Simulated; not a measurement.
# CsYbF3 (Pm-3m): vibrational entropy S against temperature, fitted and tested on a withheld row

System: CsYbF3 (Pm-3m), 1 Cs, 1 Yb and 3 F in the cell. Cell as run: a = 4.582, b = 4.582, c = 4.582 Å, angles 90.0, 90.0, 90.0°, 5 atoms. From the study “CsYbF3 (Pm-3m): phonons and vibrational spectra”.

Method: DFT PBEsol+U, scalar-relativistic, plane waves, PAW. Settings shared by all rows: cutoff 420 eV, 8×8×8 k-mesh, 4×4×4 q-mesh, fixed occupations, U eff Yb: 6.0 eV, Hubbard terms Yb f U_eff 6 eV. Without the field, the optical modes at Γ span 58 to 335 cm⁻¹. With the macroscopic field of the longitudinal modes the top of the zone-centre spectrum lies at 393 cm⁻¹, against 335 cm⁻¹ without it. Spin-orbit coupling is left out, which can matter for the heavy elements here. These are harmonic frequencies at zero temperature: anharmonic shifts, linewidths and thermal expansion are left out.

Harmonic thermodynamic functions per atom, from the density of states. Interpolated from a 4×4×4 q mesh.

The table, with one value held back:

```
temperature (K)  vibrational entropy S (J/mol-atom/K)
              0                                  0.00
             50                                  7.84
            100                                 18.01
            200                                 31.78
            300                                 40.99
            400                                     ?
            500                                 53.21
            600                                 57.66
            700                                 61.45
            800                                 64.74
            900                                 67.66
           1000                                 70.26
```

Choose a law, fit it, and give the withheld vibrational entropy S (temperature = 400 K).

**Law.** At high temperature the harmonic entropy is S = 3R [ln(T/θ₀) + 1] + b/T², with kθ₀ the geometric mean of ħω, so S − 3R ln T is a straight line in 1/T² (3R = 24.943 J/(mol K), T in K). Only rows from 300 K up are used. In symbols, S − 3R ln T = c0 + c1 (10⁴/T²), with vibrational entropy S in J/mol-atom/K.

**Fit.** Least squares on 7 rows: the means are 0.0338953 for 10⁴/T² and -101.857 for S − 3R ln T; the sums about the means are Sxx = 0.00758787 and Sxy = 0.0567573. So c1 = Sxy/Sxx = 7.48 and c0 = -101.857 − c1 × 0.0338953 = -102.11.

```
temperature (K)    10⁴/T²  S − 3R ln T  computed     fit  computed − fit
            300   0.11111    -101.2817     40.99  40.993          -0.003
            500      0.04    -101.8035     53.21  53.203           0.007
            600  0.027778    -101.9012     57.66  57.659           0.001
            700  0.020408    -101.9562     61.45  61.449           0.001
            800  0.015625    -101.9969     64.74  64.744          -0.004
            900  0.012346    -102.0149     67.66  67.657           0.003
           1000      0.01    -102.0429     70.26  70.268          -0.008
```

The intercept is 3R (1 − ln θ₀), so θ₀ = exp(1 − c0/3R) = 163 K, or 113 cm⁻¹.

**Prediction.** At temperature = 400 K, 10⁴/T² = 0.0625, the fit gives S − 3R ln T = -101.6425, so the law predicts 47.805 J/mol-atom/K. The computed value is 47.81 J/mol-atom/K, within one unit of its last digit of the prediction. The row lies between fitted rows, so this is an interpolation.

Cost of the run (DFPT phonons, PBEsol+U, CsYbF3, 5 atoms, k-mesh 8×8×8, cutoff 420 eV, q-mesh 4×4×4): 35 min of wall time on 4 threads of Arm Neoverse V1, shared host.

[Logs are printed without paths, hosts, clocks, repeated set-up lines and the standing remarks that a program may print on its own settings, such as how far it seeks lower states.]

[Hosts, paths, dates, database ids (printed as entryN), source tags and the programs' standing remarks are cut or masked in the printed files.]
